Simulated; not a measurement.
# Phonons of Cu2Se (Fm-3m) against volume

Aim: how the phonons of Cu2Se (Fm-3m) shift with volume, and the thermal expansion that follows.

Main program and level: unnamed code; DFT PBEsol, scalar-relativistic, plane waves, PAW; PAW set soft_1.

## 1. Set-up

The structure is cubic, space group Fm-3m (No. 225). The conventional cell has a = 5.718 Å, b = 5.718 Å, c = 5.718 Å, α = 90.00°, β = 90.00°, γ = 90.00°. Cu has 4 Se at 2.48 Å nearest. Nearest to Se lie 8 Cu at 2.48 Å. Farther neighbours and most contacts between anions are not listed.

## 2. Response at finite wavevector

The cell comes from relaxations at this level that are not shown. Stability and thermal properties need the whole zone. Linear response on a 4×4×4 q mesh gives force constants as far as a supercell of that size would.

File input.yaml:

```yaml
crystal:
  lattice:
    - [0.0, 2.8591522412, 2.8591522412]
    - [2.8591522412, 0.0, 2.8591522412]
    - [2.8591522412, 2.8591522412, 0.0]
  atoms:
    - { symbol: Cu, position: [0.75, 0.75, 0.75] }
    - { symbol: Cu, position: [0.25, 0.25, 0.25] }
    - { symbol: Se, position: [0.0, 0.0, 0.0] }
kpoints:
  mp_grid: { grid: [12, 12, 12] }
hamiltonian:
  xc: pbesol
  pseudopotentials: { kind: paw, paw: { folder: soft_1 }, xc_functional: pbe }
scf:
  occupations: { method: methfessel_paxton, width: 0.2 }
output:
  eigenvalues: true
phonons:
  method: dfpt
  qmesh: [4, 4, 4]
  temperatures: { t_max: 1000, t_step: 50 }
  qpath:
    path:
      - [[0.0, 0.0, 0.0], [0.5, 0.0, 0.5], [0.625, 0.25, 0.625]]
      - [[0.375, 0.375, 0.75], [0.0, 0.0, 0.0], [0.5, 0.5, 0.5], [0.5, 0.25, 0.75], [0.5, 0.0, 0.5]]
    npoints: 10
```

The run is started by

```
$ dft run input.yaml --threads 4 --pin off --max-ram 10240MiB --backend cpu --events-out ev --progress --plain --runs-dir out
```

Numbers of over 12 decimals in the logs are rounded to 6 here.

Output:

```text
Warning: phonons: the dynamical matrix that this run interpolates holds no multipole term above the dipole-dipole one, and a site of this crystal is no centre of inversion, so its interpolated transverse optical and acoustic branches and sound speeds can stay off near Gamma, and the density of states and the thermodynamics with them. What a run solves at a wave vector of phonons.qpoints, Gamma apart, where the deck admits one, is free of this, and under fd what a larger phonons.supercell samples
Engine: dft, aarch64-unknown-linux-gnu
Pseudopotentials: kind: paw
Pseudopotential: Cu, paw, valence charge 19, recommended cutoff 420 eV (normal), soft_1/Cu.paw
Pseudopotential: Se, paw, valence charge 16, recommended cutoff 420 eV (normal), soft_1/Se.paw
Functional definition: PBEsol
  exchange = pbesol_x
  correlation = pbesol_c
Crystal: 3 atoms, lattice volume = 46.746 Å³
Basis set: ecut = 420 eV, 941 PW (Γ), exchange–correlation on 60×60×60 points (8 copies of the dense FFT grid, shifted against one another)
Bands: 33, of which v1, the nominal top of the filled ones, is band 27 counted from 1 (26 counted from 0)
Symmetry: 48 space group operations
k-points: 72 of 1728
Non-local potential: Cu, projectors of the file, l = 0: 3, l = 1: 2, l = 2: 3, l = 3: 1
Non-local potential: Se, projectors of the file, l = 0: 2, l = 1: 2, l = 2: 3, l = 3: 1
PAW form: soft (Blöchl's): semilocal exchange-correlation on the pseudo side does not see the compensation charge
PAW frozen core: Cu, regenerated for the run's functional, and the local potential with it (the file was generated under x = pbe(κ = 0.804, μ = 0.219515), c = pbe(β = 0.066725))
PAW frozen core: Se, regenerated for the run's functional, and the local potential with it (the file was generated under x = pbe(κ = 0.804, μ = 0.219515), c = pbe(β = 0.066725))
PAW one-centre angular grid: Cu, 590 points (default); XC on 64 Gauss nodes
PAW one-centre angular grid: Se, 590 points (default); XC on 64 Gauss nodes
Initial density: superposition of atomic densities (chi_scale 0.1, normalization cell, long waves kept (reshape's long-wave potential 0.00 eV rms))
Initial wavefunctions: pseudopotential atomic-orbital guess
Functional: x = pbesol(κ = 0.804, μ = 0.123457), c = pbesol(β = 0.046)
SCF iter   1: F=—  HF=-18601.944204 eV  |F-HF|=—  |Δ(HF+E_count)|=         —  Δρ=4.43e-2  dr2=9.05e-1  ethr=3.10e-3  ⟨swp⟩=4.1  Hψ=7987  notcnv=0
preconditioner: auto → Kerker (q_TF=auto, 2.795 Å⁻¹)  [metal: Δε(μ)=0.015 eV  Ē_g=9.757 eV  σ=0.200 eV  W_gap=0.06  n_scr=14 (ndim 8)  ℏωp=28.7 eV  f_vac=0.060  D(μ)=0.36/eV (n_scr^D=0)]
SCF iter   2: F=—  HF=-18601.790418 eV  |F-HF|=—  |Δ(HF+E_count)|=   1.54e-1  S|Δr|=    0.00e0  Δρ=2.38e-2  dr2=2.89e-1  ethr=1.68e-3  ⟨swp⟩=3.0  Hψ=4637  notcnv=0  defer=90
SCF iter   3: F=—  HF=-18601.819858 eV  |F-HF|=—  |Δ(HF+E_count)|=   2.94e-2  S|Δr|=    0.00e0  Δρ=4.70e-2  dr2=5.84e-1  ethr=5.35e-4  ⟨swp⟩=2.0  Hψ=4410  notcnv=0  defer=90
SCF iter   4: F=—  HF=-18601.671664 eV  |F-HF|=—  |Δ(HF+E_count)|=   1.48e-1  S|Δr|=    0.00e0  Δρ=5.55e-3  dr2=4.53e-3  ethr=5.35e-4  ⟨swp⟩=2.6  Hψ=5008  notcnv=0  defer=90
SCF iter   5: F=—  HF=-18601.672704 eV  |F-HF|=—  |Δ(HF+E_count)|=   1.04e-3  S|Δr|=    0.00e0  Δρ=1.64e-3  dr2=4.29e-4  ethr=8.39e-6  ⟨swp⟩=2.0  Hψ=4232  notcnv=0  defer=90
SCF iter   6: F=—  HF=-18601.675116 eV  |F-HF|=—  |Δ(HF+E_count)|=   2.41e-3  S|Δr|=    0.00e0  Δρ=1.35e-3  dr2=3.66e-4  ethr=7.94e-7  ⟨swp⟩=2.0  Hψ=4234  notcnv=0  defer=90
SCF iter   7: F=—  HF=-18601.675335 eV  |F-HF|=—  |Δ(HF+E_count)|=   2.19e-4  S|Δr|=    0.00e0  Δρ=1.13e-4  dr2=3.55e-6  ethr=6.78e-7  ⟨swp⟩=2.0  Hψ=3657  notcnv=0  defer=90
SCF iter   8: F=—  HF=-18601.675340 eV  |F-HF|=—  |Δ(HF+E_count)|=   4.60e-6  S|Δr|=    0.00e0  Δρ=5.81e-5  dr2=8.81e-7  ethr=6.58e-9  ⟨swp⟩=2.0  Hψ=4103  notcnv=0  defer=90
SCF iter   9: F=—  HF=-18601.675340 eV  |F-HF|=—  |Δ(HF+E_count)|=   6.26e-8  S|Δr|=    0.00e0  Δρ=1.66e-5  dr2=1.22e-7  ethr=1.63e-9  ⟨swp⟩=2.0  Hψ=2688  notcnv=0  defer=90
SCF iter  10: F=—  HF=-18601.675340 eV  |F-HF|=—  |Δ(HF+E_count)|=   1.85e-8  S|Δr|=    0.00e0  Δρ=2.84e-6  dr2=4.66e-9  ethr=2.27e-10  ⟨swp⟩=2.1  Hψ=2670  notcnv=0  defer=90
[...]
SCF 1 converged in 13 iterations: F = -18601.675340 eV  dr2 = 2.59e-12
  greatest PAW one-centre occupation: 1.000 electrons in one spin orbital (limit 2), on the Cu atom at site 1 (counted from 0), in its partial waves of l = 0
Initial density: read from a saved state, or passed on in memory by an earlier SCF of this step, an earlier step, the calling program or the single point that the run made first
[...]
SCF iter   1: F=—  HF=-18601.675341 eV  |F-HF|=—  |Δ(HF+E_count)|=         —  Δρ=1.71e-7  dr2=9.59e-12  ethr=2.76e-8  ⟨swp⟩=3.0  Hψ=15116  notcnv=0
eigensolver tolerance schedule: the retry pair's looser diagonalisation over-reported the residual by 1550876.61 of it (diagonalisation noise at an unbounded share of the residual, at the tolerance the schedule requests for it); recorded, not acted on — ethr = c·dr2/N_el stays at c = 1.0e-1
preconditioner: auto → Kerker (q_TF=auto, 2.795 Å⁻¹)  [metal: Δε(μ)=0.093 eV  Ē_g=9.760 eV  σ=0.200 eV  W_gap=0.38  n_scr=14 (ndim 8)  ℏωp=28.7 eV  f_vac=0.071  D(μ)=0.24/eV (n_scr^D=0)]
SCF iter   2: F=—  HF=-18601.675340 eV  |F-HF|=—  |Δ(HF+E_count)|=   1.20e-6  S|Δr|=    0.00e0  Δρ=8.95e-8  dr2=2.81e-12  ethr=1.00e-12  ⟨swp⟩=4.0  Hψ=11872  notcnv=0
SCF iter   3: F=-18601.675340 eV  HF=-18601.675340 eV  |F-HF|=7.28e-12  |Δ(HF+E_count)|=  7.28e-12  S|Δr|=    0.00e0  Δρ=6.44e-8  dr2=7.02e-13  ethr=1.00e-12  ⟨swp⟩=1.1  Hψ=5055  notcnv=0
SCF 2 converged in 3 iterations: F = -18601.675340 eV  dr2 = 7.02e-13
k-points: 163 of 1728 (irreducible under 8 space group operations, time reversal used)
iter 1 solved again at ethr=7.90e-8 eV; its pass at ethr=3.10e-3 eV (dr2=4.27e-5 eV) is discarded
SCF iter   1: F=—  HF=-18601.675500 eV  |F-HF|=—  |Δ(HF+E_count)|=         —  Δρ=2.13e-4  dr2=1.32e-5  ethr=7.90e-8  ⟨swp⟩=3.0  Hψ=31410  notcnv=0  defer=645
preconditioner: auto → none  [insulator: Δε(μ)=0.000 eV  Ē_g=9.763 eV  n_scr=14 (ndim 8)  ℏωp=28.7 eV  f_vac=0.071  ε∞_Penn≈9.7]
SCF iter   2: F=—  HF=-18601.675502 eV  |F-HF|=—  |Δ(HF+E_count)|=   1.98e-6  Δρ=2.69e-4  dr2=1.95e-5  ethr=2.44e-8  ⟨swp⟩=2.0  Hψ=9347  notcnv=0  defer=319
SCF iter   3: F=—  HF=-18601.675497 eV  |F-HF|=—  |Δ(HF+E_count)|=   5.00e-6  Δρ=4.42e-5  dr2=5.58e-7  ethr=2.44e-8  ⟨swp⟩=2.0  Hψ=6931  notcnv=0  defer=258
SCF iter   4: F=—  HF=-18601.675495 eV  |F-HF|=—  |Δ(HF+E_count)|=   1.76e-6  Δρ=9.98e-6  dr2=2.20e-8  ethr=1.03e-9  ⟨swp⟩=2.4  Hψ=6600  notcnv=0  defer=240
SCF iter   5: F=—  HF=-18601.675495 eV  |F-HF|=—  |Δ(HF+E_count)|=   3.50e-9  Δρ=1.56e-6  dr2=4.42e-10  ethr=4.07e-11  ⟨swp⟩=1.1  Hψ=5155  notcnv=0  defer=240
SCF iter   6: F=-18601.675495 eV  HF=-18601.675495 eV  |F-HF|=0.00e0  |Δ(HF+E_count)|=  3.64e-11  Δρ=3.64e-7  dr2=2.45e-11  ethr=1.00e-12  ⟨swp⟩=7.4  Hψ=16497  notcnv=0
WARN: a fill by count may have filled part of one level: at k-index 0 the highest filled band, 13.380080 eV, and the lowest empty band, 13.380080 eV, stand 1.066e-14 eV apart, within the solve's uncertainty, 1.000e-5 eV. If they are one level, whatever splits it, however little, can move the result. A smearing (`scf.occupations.method` with a `width`) well over the split that the run's distortions make, where the dec [...]
SCF 3 converged in 6 iterations: F = -18601.675495 eV  dr2 = 2.45e-11
NSCF: frozen V_eff on 163 k-points
NSCF: frozen V_eff on 42 k-points
phonons: the run's symmetry doesn't show that the Born effective charges vanish, and it interpolates frequencies without the dipole-dipole term. In a polar insulator or semiconductor they then lack LO-TO splitting, and the branches near Gamma, sound speeds, density of states, thermodynamics and thermal conductivity can be off. Where the input admits it, phonons.dielectric: true or phonons.non_analytic_term supplies t [...]
NSCF: frozen V_eff on 72 k-points
NSCF: frozen V_eff on 163 k-points
DFPT response loops at q = (0, 0, 0) (fractional): preconditioner auto → Kerker (q_TF=auto, 2.795 Å⁻¹) (partly filled bands, converged f_vac=0.071); β = 1.00, the filter's whole step (`scf.mixing.beta` (0.50) is not read by the response loops under this deck's `scf.mixing.preconditioner`; to damp them name `kerker` or `kerker_dos`, under which they read `scf.mixing.beta`, and type it under 1.00, their step now; both keys bind the ground state too); Broyden in place of MSR1
NSCF: frozen V_eff on 1872 k-points
DFPT response loops at q = (0, 0, 0.25) (fractional): mixed as the last ones told, above
NSCF: frozen V_eff on 952 k-points
DFPT response loops at q = (0, 0, -0.5) (fractional): mixed as the last ones told, above
NSCF: frozen V_eff on 1020 k-points
DFPT response loops at q = (0, 0.25, 0.25) (fractional): mixed as the last ones told, above
NSCF: frozen V_eff on 3456 k-points
DFPT response loops at q = (0, 0.25, -0.5) (fractional): mixed as the last ones told, above
NSCF: frozen V_eff on 1872 k-points
DFPT response loops at q = (0, 0.25, -0.25) (fractional): mixed as the last ones told, above
NSCF: frozen V_eff on 560 k-points
DFPT response loops at q = (0, -0.5, -0.5) (fractional): mixed as the last ones told, above
NSCF: frozen V_eff on 1020 k-points
DFPT response loops at q = (0.25, -0.5, -0.25) (fractional): mixed as the last ones told, above
SCF converged after 13 iterations
Stability not checked: this state was not tested for a lower state beside it, because cold or Methfessel-Paxton smearing, or corrected tetrahedra, fill the levels in a way that the test cannot read (fill_not_monotonic; see scf.lower_state_search)
Free energy (F): -18601.675340 eV
Harris-Foulkes:  -18601.675340 eV  (|F-HF|=7.28e-12)
Internal energy: -18601.675267 eV  (E = F + TS)
E sigma→0 (E₀):  -18601.675322 eV
Entropy (-TS):   -0.000072 eV (-0.024 meV/atom)
Fermi energy:    13.348884 eV
Step filling:    the computed levels leave a gap of 0.0000 eV = 0.0 smearing widths at the electron count; against every level under it full and every level over it empty, smearing changes F+E_penalty+E_count by +0.158 meV and its σ→0 estimate by +0.176 meV
--- Per-component energies (eV) ---
  E_band       = -1179.769432
  E_kinetic    = 634.243524
  E_local      = -12586.500971  (includes V_loc(G=0)·N_el)
  E_nonlocal   = 1449.924594
  E_hartree    = 5639.826735
  E_xc         = -220.199968
  E_vxc        = -266.186520  (∫ρ·V_xc dr)
  E_paw        = -5656.235816  (= ΣΔE_a)
  E_vpaw       = -1690.904837  (= ΣTr[D̂ρ^β])
  E_aug_tail   = 0.001138  (compensation charges beyond the density's cutoff)
  E_ewald      = -7864.155362
  E_core_change = 1.420857  (= ΣΔE_core)
  E_smearing   = -0.000072  (= −TS)
  E_closure    = 0.000000  (closes the sum)
  Σ components = -18601.675340   (vs F -18601.675340, Δ=0.00e0)
--- Band table (eV; the first three rows and the last of 72) ---
  k-point 0: bands = [... 23 lower, 11.1704, 12.1565, 13.3780, 13.3780, 13.3780, 16.3016, 16.3016, 16.3016, ... 2 higher]
  k-point 1: bands = [... 23 lower, 11.1257, 12.0557, 13.2851, 13.2851, 13.4155, 16.2733, 16.4984, 16.4984, ... 2 higher]
  k-point 2: bands = [... 23 lower, 11.0020, 11.7412, 13.0900, 13.0900, 13.4707, 16.5061, 16.9465, 16.9465, ... 2 higher]
  k-point 71: bands = [... 23 lower, 10.6082, 10.6510, 11.3749, 11.3749, 17.3268, 17.5409, 17.5409, 17.6310, ... 2 higher]
--- Phonons (Γ-DFPT): 2 representative perturbations + reference (Σ response iterations 6) ---
  ASR residual: 6.223e-5 → 0.000e0 eV/Å²; symmetrization residual: 1.849e-6 eV/Å²
  ASR residual per site (eV/Å²): 6.22e-5 6.22e-5 2.33e-5
  Γ frequencies (cm⁻¹): 0.00 0.00 0.00 96.39 96.39 96.39 106.30 106.30 106.30
--- Phonons (arbitrary-q DFPT): 8 irreducible q on the 4×4×4 mesh ---
  q = [0.0000, 0.0000, 0.0000] (star 1, of the zone-centre solve; hermiticity 2.13e-6, symmetrization 2.49e-11): 0.00 0.00 0.00 96.39 96.39 96.39 106.30 106.30 106.30
  q = [0.0000, 0.0000, 0.2500] (star 8, 2 solved perturbations on 936 of 1728 k-point pairs; hermiticity 1.72e-6, symmetrization 8.92e-12): -21.55 -21.55 69.13 100.65 100.65 103.61 138.21 138.21 181.20
  q = [0.0000, 0.0000, -0.5000] (star 4, 2 solved perturbations on 476 of 1728 k-point pairs; hermiticity 2.19e-6, symmetrization 7.09e-12): -42.66 -42.66 41.26 101.16 101.16 125.77 154.81 154.81 202.08
  q = [0.0000, 0.2500, 0.2500] (star 6, 4 solved perturbations in 1608 linear systems a pass and spin channel, the states on 510 of 1728 k-point pairs; hermiticity 9.15e-7, symmetrization 9.23e-13): -29.26 -29.26 92.29 95.11 95.11 99.49 163.46 163.46 175.34
  q = [0.0000, 0.2500, -0.5000] (star 24, 4 solved perturbations in 5328 linear systems a pass and spin channel, the states on 1728 of 1728 k-point pairs; hermiticity 1.27e-6, symmetrization 4.90e-13): -49.26 6.65 68.99 93.18 99.00 118.84 175.84 183.00 198.16
  q = [0.0000, 0.2500, -0.2500] (star 12, 4 solved perturbations in 2892 linear systems a pass and spin channel, the states on 936 of 1728 k-point pairs; hermiticity 1.04e-6, symmetrization 8.14e-13): -34.03 42.51 57.13 89.16 101.89 115.22 161.27 182.98 195.14
  q = [0.0000, -0.5000, -0.5000] (star 3, 4 solved perturbations in 886 linear systems a pass and spin channel, the states on 280 of 1728 k-point pairs; hermiticity 5.61e-7, symmetrization 7.62e-13): -63.99 -63.99 86.91 99.38 99.38 123.01 187.91 187.91 190.98
  q = [0.2500, -0.5000, -0.2500] (star 6, 4 solved perturbations in 1544 linear systems a pass and spin channel, the states on 510 of 1728 k-point pairs; hermiticity 3.12e-7, symmetrization 1.42e-12): -45.78 54.28 54.28 79.22 106.53 116.91 192.85 192.85 193.47
  sum rule: each row above includes the acoustic sum rule's correction from the zone centre's row sums; it moved no ω² by more than (0.52 cm⁻¹)²
  mesh force constants: q→R imaginary residual 4.07e-18; ASR residual 6.223e-5 → 0.000e0 eV/Å²; symmetrization residual 1.776e-15 eV/Å²
  interpolated dispersion: 62 rows × 9 modes
  density of states and harmonic sums: on the 20×20×20 q-mesh, interpolated from the force constants of a 4×4×4 supercell (no non-analytic term)
  largest difference from the sums on the solved wave vectors: F 1.57e-2 eV, S 1.84e-5 and C_V 1.82e-6 eV/K
  zero-point energy: 0.057162 eV/cell   skipped modes (ω ≤ 0): 355, of them read as no rigid motion or as one in doubt: 352 (1.345e0 modes/cell left out, lowest -63.99 cm⁻¹)   left out of the sums: 1.50e-1 of the cell's modes: C_V's classical limit lies that fraction below 3 k_B per atom; for a crystal, a wire or a layer, F and S can be off by more, and a phonons.interpolated_qmesh denser along its periods is the remedy for the sampling
```

Wall time 14 min (4 threads of Arm Neoverse V1, shared host); peak memory 6 GiB.

The column dr2 measures how far the density is from self-consistency, as an energy; F and HF (Harris–Foulkes) agree once it is small.

Numbers from this step:

```
volume per atom                                         : 15.58 Å³
gap on the k-mesh                                       : 0 eV
sum-rule residual before enforcement                    : 6.22e-5 eV/Å²
lowest frequency on the path                            : -63.99 cm⁻¹
point group                                             : m-3m
highest frequency on the path or at a solved wavevector : 202.1 cm⁻¹
highest optical mode at the zone centre (no LO-TO term) : 106.3 cm⁻¹
lowest optical zone-centre mode                         : 96.39 cm⁻¹
lowest mode on the q mesh (acoustic modes at Γ apart)   : -63.99 cm⁻¹
```

Frequencies (cm⁻¹) solved at each irreducible wavevector; negative means imaginary. Frequencies by wavevector, by row:

| q in reciprocal lattice units | star | mode 1 | mode 2 | mode 3 | mode 4 | mode 5 | mode 6 | mode 7 | mode 8 | mode 9 |
| --- | --- | --- | --- | --- | --- | --- | --- | --- | --- | --- |
| 0 0 0 | 1 | 0 | 0 | 0 | 96.4 | 96.4 | 96.4 | 106.3 | 106.3 | 106.3 |
| 0 0 0.25 | 8 | -21.6 | -21.6 | 69.1 | 100.7 | 100.7 | 103.6 | 138.2 | 138.2 | 181.2 |
| 0 0 -0.5 | 4 | -42.7 | -42.7 | 41.3 | 101.2 | 101.2 | 125.8 | 154.8 | 154.8 | 202.1 |
| 0 0.25 0.25 | 6 | -29.3 | -29.3 | 92.3 | 95.1 | 95.1 | 99.5 | 163.5 | 163.5 | 175.3 |
| 0 0.25 -0.5 | 24 | -49.3 | 6.7 | 69 | 93.2 | 99 | 118.8 | 175.8 | 183 | 198.2 |
| 0 0.25 -0.25 | 12 | -34 | 42.5 | 57.1 | 89.2 | 101.9 | 115.2 | 161.3 | 183 | 195.1 |
| 0 -0.5 -0.5 | 3 | -64 | -64 | 86.9 | 99.4 | 99.4 | 123 | 187.9 | 187.9 | 191 |
| 0.25 -0.5 -0.25 | 6 | -45.8 | 54.3 | 54.3 | 79.2 | 106.5 | 116.9 | 192.8 | 192.8 | 193.5 |

Symmetry leaves 8 wavevectors to solve. The lowest mode among them, the acoustic zeros apart, lies at q = (0, -0.5, -0.5) and is imaginary, 64.0i cm⁻¹, so the energy falls along it.

## 3. Relaxing at another volume, volume ratio 0.97

The volume is scaled by 0.97 and held; symmetry leaves nothing to relax, so this is a single point. The modes can then be followed against volume.

input.yaml, the sections that differ from step 2:

```yaml
crystal:
  lattice:
    - [0.0, 2.8302699409, 2.8302699409]
    - [2.8302699409, 0.0, 2.8302699409]
    - [2.8302699409, 2.8302699409, 0.0]
  atoms:
    - { symbol: Cu, position: [0.75, 0.75, 0.75] }
    - { symbol: Cu, position: [0.25, 0.25, 0.25] }
    - { symbol: Se, position: [0.0, 0.0, 0.0] }
output:
  forces: true
  stress: true
  eigenvalues: true
# kpoints, hamiltonian, scf: as in step 2
# phonons: removed
```

Output:

```text
[...]
Crystal: 3 atoms, lattice volume = 45.343 Å³
Basis set: ecut = 420 eV, 893 PW (Γ), exchange–correlation on 54×54×54 points (8 copies of the dense FFT grid, shifted against one another)
Bands: 33, of which v1, the nominal top of the filled ones, is band 27 counted from 1 (26 counted from 0)
Symmetry: 48 space group operations
[...]
k-points: 72 of 1728
[...]
k-point 0: bands = [... 23 lower, 11.6682, 12.8191, 13.9872, 13.9872, 13.9872, 16.8413, 16.8413, 16.8413, ... 2 higher]
  k-point 1: bands = [... 23 lower, 11.6208, 12.6880, 13.8874, 13.8874, 14.0291, 16.8450, 17.0475, 17.0475, ... 2 higher]
  k-point 2: bands = [... 23 lower, 11.4898, 12.3101, 13.6805, 13.6805, 14.0936, 17.1357, 17.5128, 17.5128, ... 2 higher]
  k-point 71: bands = [... 23 lower, 11.0810, 11.1215, 11.8849, 11.8849, 17.9437, 18.2263, 18.2263, 18.2759, ... 2 higher]
[key lines of the parts left out:]
SCF converged after 9 iterations
Free energy (F): -18601.661347 eV
Fermi energy:    13.966972 eV
P = ⅓ Tr σ = 3.2875 GPa (32.875 kbar)
```

The job ended after 1.9 s (4 threads; peak memory 0.4 GiB).

This step gave:

```
pressure        : 3.287 GPa
volume per atom : 15.11 Å³
```

The run ends at a pressure of 3.29 GPa.

(Continued in part 2 of 2.)

[Logs are printed without paths, hosts, clocks, repeated set-up lines and the standing remarks that a program may print on its own settings, such as how far it seeks lower states.]

[Hosts, paths, dates, database ids (printed as entryN), source tags and the programs' standing remarks are cut or masked in the printed files.]
